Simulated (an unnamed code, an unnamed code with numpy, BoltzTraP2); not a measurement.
# GaS: deformation potentials from strained cells, part 2 of 2

Wanted: volume and shear deformation potentials of GaS, with elastic constants from the same runs. The cell was relaxed beforehand at this level; its volume lies 1.8 % under that of the starting entry.

unnamed code; DFT PBEsol, scalar-relativistic, plane waves, PAW.

So far. Step 5 (Strained cell: uniform, -0.5 %): The pressure is 0.51 GPa.

**8. Strained cell: along z, +0.5 %**

A stretch along z gives the potentials and stresses for that axis.

The cell differs from the one that the last finished run ended in (a 8.214 → 8.255 Å, b 8.214 → 8.255 Å, c 8.216 → 8.255 Å).

input.yaml reads:

```yaml
crystal:
  lattice:
    - [1.7893594314, 1.0330871494, 7.9920791367]
    - [-1.7893594314, 1.0330871494, 7.9920791367]
    - [0.0, -2.0661742987, 7.9920791367]
  atoms:
    - { symbol: Ga, position: [0.9490128744, 0.9490128744, 0.9490128744] }
    - { symbol: Ga, position: [0.0509871256, 0.0509871256, 0.0509871256] }
    - { symbol: S, position: [0.2369965188, 0.2369965188, 0.2369965188] }
    - { symbol: S, position: [0.7630034812, 0.7630034812, 0.7630034812] }
kpoints:
  mp_grid: { grid: [9, 9, 9] }
hamiltonian:
  xc: pbesol
scf:
  occupations: { method: gaussian, width: 0.01 }
  n_extra_bands: 7
output:
  forces: true
  stress: true
  eigenvalues: true
  eigenstates:
    kpoints:
      - [0.5, 0.5, 0.5]
      - [2.2264e-05, -0.499905976, -0.499905976]
      - [-0.499905976, 2.2264e-05, -0.499905976]
      - [-0.499905976, -0.499905976, 2.2264e-05]
      - [-1.723e-06, -1.723e-06, 0.5]
      - [-1.723e-06, 0.5, -1.723e-06]
      - [0.5, -1.723e-06, -1.723e-06]
      - [-0.495382149, -0.495382149, 0.490307871]
      - [-0.495382149, 0.490307871, -0.495382149]
      - [0.490307871, -0.495382149, -0.495382149]
  write_potential: true
  volumetric_format: npy
relax:
  adjacent_minimum: "off"
  f_tol: 0.002
  max_steps: 30
```

Started as:

```bash
$ dft run input.yaml --threads 2 --pin off --max-ram 5120MiB --backend cpu --events-out ev --progress --plain --runs-dir out
```

Numbers of over 12 decimals in the logs are rounded to 6 here.

What it wrote:

```text
[...]
Crystal: 4 atoms, lattice volume = 88.643 Å³
Basis set: ecut = 420 eV, 1689 PW (Γ), FFT grids on a1−a2, a2, −a2+a3, exchange–correlation on 48×120×48 points (8 copies of the dense FFT grid, shifted against one another)
Bands: 26, of which v1, the nominal top of the filled ones, is band 19 counted from 1 (18 counted from 0)
Symmetry: 12 space group operations
[...]
--- Relaxed structure (3 steps of the walk, 3 accepted, 0 SCFs on fresh bases) ---
  F+E_penalty+E_count = -9258.80329744 eV   max|allowed force component| = 1.033e-4 eV/Å
  atoms:
    - { symbol: Ga, position: [0.949257, 0.949257, 0.949257] }
    - { symbol: Ga, position: [0.050743, 0.050743, 0.050743] }
    - { symbol: S, position: [0.237452, 0.237452, 0.237452] }
    - { symbol: S, position: [0.762548, 0.762548, 0.762548] }
[key lines of the parts left out:]
SCF converged after 5 iterations
Free energy (F): -9258.803297 eV
Fermi energy:    6.637238 eV
P = ⅓ Tr σ = -0.0322 GPa (-0.322 kbar)
```

Run time: 26 s. Hardware: 2 threads of Arm Neoverse V2, shared host; peak memory 0.44 GiB.

From the run's Fermi level; bands 1 to 19 are filled. Levels at the listed points:

```tsv
k1	k2	k3	band 17 (eV)	band 18 (eV)	band 19 (eV)	band 20 (eV)	band 21 (eV)	band 22 (eV)
0.5	0.5	0.5	-2.159	-2.159	-0.861	0.8753	2.155	3.949
0	-0.4999	-0.4999	-3.656	-3.335	-2.509	0.958	1.632	1.969
-0.4999	0	-0.4999	-3.656	-3.335	-2.509	0.958	1.632	1.969
-0.4999	-0.4999	0	-3.656	-3.335	-2.509	0.958	1.632	1.969
0	0	0.5	-3.569	-3.433	-2.216	1.048	1.614	2.004
0	0.5	0	-3.569	-3.433	-2.216	1.048	1.614	2.004
0.5	0	0	-3.569	-3.433	-2.216	1.048	1.614	2.004
-0.4954	-0.4954	0.4903	-2.179	-2.162	-0.8613	0.8926	2.17	3.939
-0.4954	0.4903	-0.4954	-2.179	-2.162	-0.8613	0.8926	2.17	3.939
0.4903	-0.4954	-0.4954	-2.179	-2.162	-0.8613	0.8926	2.17	3.939
```

**9. Strained cell: along z, -0.5 %**

The same strain reversed: the difference of the two runs gives the linear term.

The cell differs from the one that the last finished run ended in (a 8.255 → 8.178 Å, b 8.255 → 8.178 Å, c 8.255 → 8.178 Å, α 25.0 → 25.3°, β 25.0 → 25.3°, γ 25.0 → 25.3°).

input.yaml: that of step 8 with these lines changed.

```diff
@@ -2,5 +2,5 @@
   lattice:
-    - [1.7893594314, 1.0330871494, 7.9920791367]
-    - [-1.7893594314, 1.0330871494, 7.9920791367]
-    - [0.0, -2.0661742987, 7.9920791367]
+    - [1.7893594314, 1.0330871494, 7.9125559612]
+    - [-1.7893594314, 1.0330871494, 7.9125559612]
+    - [0.0, -2.0661742987, 7.9125559612]
   atoms:
```

What it wrote:

```text
[...]
Crystal: 4 atoms, lattice volume = 87.761 Å³
Basis set: ecut = 420 eV, 1689 PW (Γ), FFT grids on a1−a2, a2, −a2+a3, exchange–correlation on 48×120×48 points (8 copies of the dense FFT grid, shifted against one another)
Bands: 26, of which v1, the nominal top of the filled ones, is band 19 counted from 1 (18 counted from 0)
Symmetry: 12 space group operations
[...]
--- Relaxed structure (3 steps of the walk, 3 accepted, 0 SCFs on fresh bases) ---
  F+E_penalty+E_count = -9258.80329035 eV   max|allowed force component| = 4.287e-4 eV/Å
  atoms:
    - { symbol: Ga, position: [0.948770, 0.948770, 0.948770] }
    - { symbol: Ga, position: [0.051230, 0.051230, 0.051230] }
    - { symbol: S, position: [0.236539, 0.236539, 0.236539] }
    - { symbol: S, position: [0.763461, 0.763461, 0.763461] }
[key lines of the parts left out:]
SCF converged after 6 iterations
Free energy (F): -9258.803290 eV
Fermi energy:    6.776001 eV
P = ⅓ Tr σ = 0.0348 GPa (0.348 kbar)
```

Run time: 26 s. Hardware: 2 threads; peak memory 0.45 GiB; 39 s of CPU time.

From the run's Fermi level; bands 1 to 19 are filled. Levels at the listed points:

```tsv
k1	k2	k3	band 17 (eV)	band 18 (eV)	band 19 (eV)	band 20 (eV)	band 21 (eV)	band 22 (eV)
0.5	0.5	0.5	-2.181	-2.181	-0.8325	0.8477	2.119	3.928
0	-0.4999	-0.4999	-3.692	-3.353	-2.554	0.9138	1.635	1.937
-0.4999	0	-0.4999	-3.692	-3.353	-2.554	0.9138	1.635	1.937
-0.4999	-0.4999	0	-3.692	-3.353	-2.554	0.9138	1.635	1.937
0	0	0.5	-3.589	-3.469	-2.222	1.002	1.622	1.982
0	0.5	0	-3.589	-3.469	-2.222	1.002	1.622	1.982
0.5	0	0	-3.589	-3.469	-2.222	1.002	1.622	1.982
-0.4954	-0.4954	0.4903	-2.201	-2.184	-0.833	0.8652	2.134	3.918
-0.4954	0.4903	-0.4954	-2.201	-2.184	-0.833	0.8652	2.134	3.918
0.4903	-0.4954	-0.4954	-2.201	-2.184	-0.833	0.8652	2.134	3.918
```

**10. Deformation potentials**

Levels of different cells share no zero. Differences between bands need none; single edges are taken against a deep semicore band.

This step: DFT PBEsol, scalar-relativistic, plane waves, PAW (unnamed code with numpy post-processing).

Numbers from this step:

| Quantity | Value |
| --- | --- |
| conduction volume potential | -6.123 eV, from the deepest semicore band |
| valence volume potential | -0.58 eV, from the deepest semicore band |
| longitudinal constants | 106, 106, 12 GPa, along x, y and z of the run's Cartesian frame, ions relaxed |
| modulus for uniform scaling (Voigt) | 33 GPa |
| bulk modulus | 11.1 GPa |
| volume deformation potential of the gap | -5.543 eV, dE_gap/dlnV |
| pressure coefficient of the gap | -335.1 meV/GPa |

Central differences at +-0.005; hydro per unit volume strain; mean over a degenerate set; potential at the nuclei: smooth potential under a Gaussian of 0.2 Å, mean over atoms; neither reference gives absolute potentials. Deformation, by row:

```tsv
strain	band	point	kx (Å⁻¹)	ky (Å⁻¹)	kz (Å⁻¹)	dE/d(strain), from the electrostatic potential at the nuclei (eV)	the same from the deepest semicore band (eV)	lowest branch less the mean (eV)	highest branch less the mean (eV)
hydro	conduction	T	0	0	-0.395	-	-6.123	-	-
hydro	conduction	F	0.878	0.507	-0.263	-	1.535	-	-
hydro	conduction	L	0	1.014	-0.132	-	-0.763	-	-
hydro	valence	(-0.5,-0.5,-0.49)	0	0.029	0.395	-	-0.58	-	-
xx	conduction	T	0	0	-0.395	-	-9.329	-	-
xx	conduction	F	0.878	0.507	-0.263	-	3.094	-	-
xx	conduction	F	0	-1.014	-0.263	-	-2.137	-	-
xx	conduction	L	0	1.014	-0.132	-	-7.371	-	-
xx	conduction	L	0.878	-0.507	-0.132	-	0.361	-	-
xx	valence	(-0.5,-0.5,-0.49)	0	0.029	0.395	-	1.795	-	-
xx	valence	(-0.5,-0.5,-0.49)	0.025	-0.015	0.395	-	1.785	-	-
zz	conduction	T	0	0	-0.395	-	0.271	-	-
zz	conduction	F	0.878	0.507	-0.263	-	1.934	-	-
zz	conduction	L	0	1.014	-0.132	-	2.124	-	-
zz	valence	(-0.5,-0.5,-0.49)	0	0.029	0.395	-	-5.311	-	-
```

One per cent more volume, by uniform scaling, moves the gap of 1.71 eV by -55 meV.

**11. What came out**

| Item | Value |
| --- | --- |
| conduction volume potential | -6.123 eV, from the deepest semicore band |
| valence volume potential | -0.58 eV, from the deepest semicore band |
| longitudinal constants | 106, 106, 12 GPa, along x, y and z of the run's Cartesian frame, ions relaxed |
| modulus for uniform scaling (Voigt) | 33 GPa |
| bulk modulus | 11.1 GPa |
| volume deformation potential of the gap | -5.543 eV, dE_gap/dlnV |
| pressure coefficient of the gap | -335.1 meV/GPa |

The gap changes by -5.54 eV per unit of uniform volume strain, and by -335 meV per GPa of hydrostatic pressure. Uniform shrinking of the cell opens the gap. Pressure strains the axes unevenly, the soft one most, so the pressure coefficient follows from the strain along each axis and is not the volume potential over the bulk modulus. Differences between bands need no reference. Shifts of a single edge depend on the reference, and the one used here is not absolute. Spin–orbit coupling is left out, which can shift and split bands of the heavier elements. If the crystal is layered, the relaxed spacing and all that follows from it lack the dispersion forces that bind the layers. Below cubic symmetry pressure strains the axes unequally, so the pressure coefficient is built from the potentials along the axes and differs from −a/B.

[Launcher and loader lines and one remark on files are left out of these logs.]

[Logs are printed without paths, hosts, clocks, repeated set-up lines and the standing remarks that a program may print on its own settings, such as how far it seeks lower states.]

[Hosts, paths, dates, database ids (printed as entryN), source tags and the programs' standing remarks are cut or masked in the printed files.]
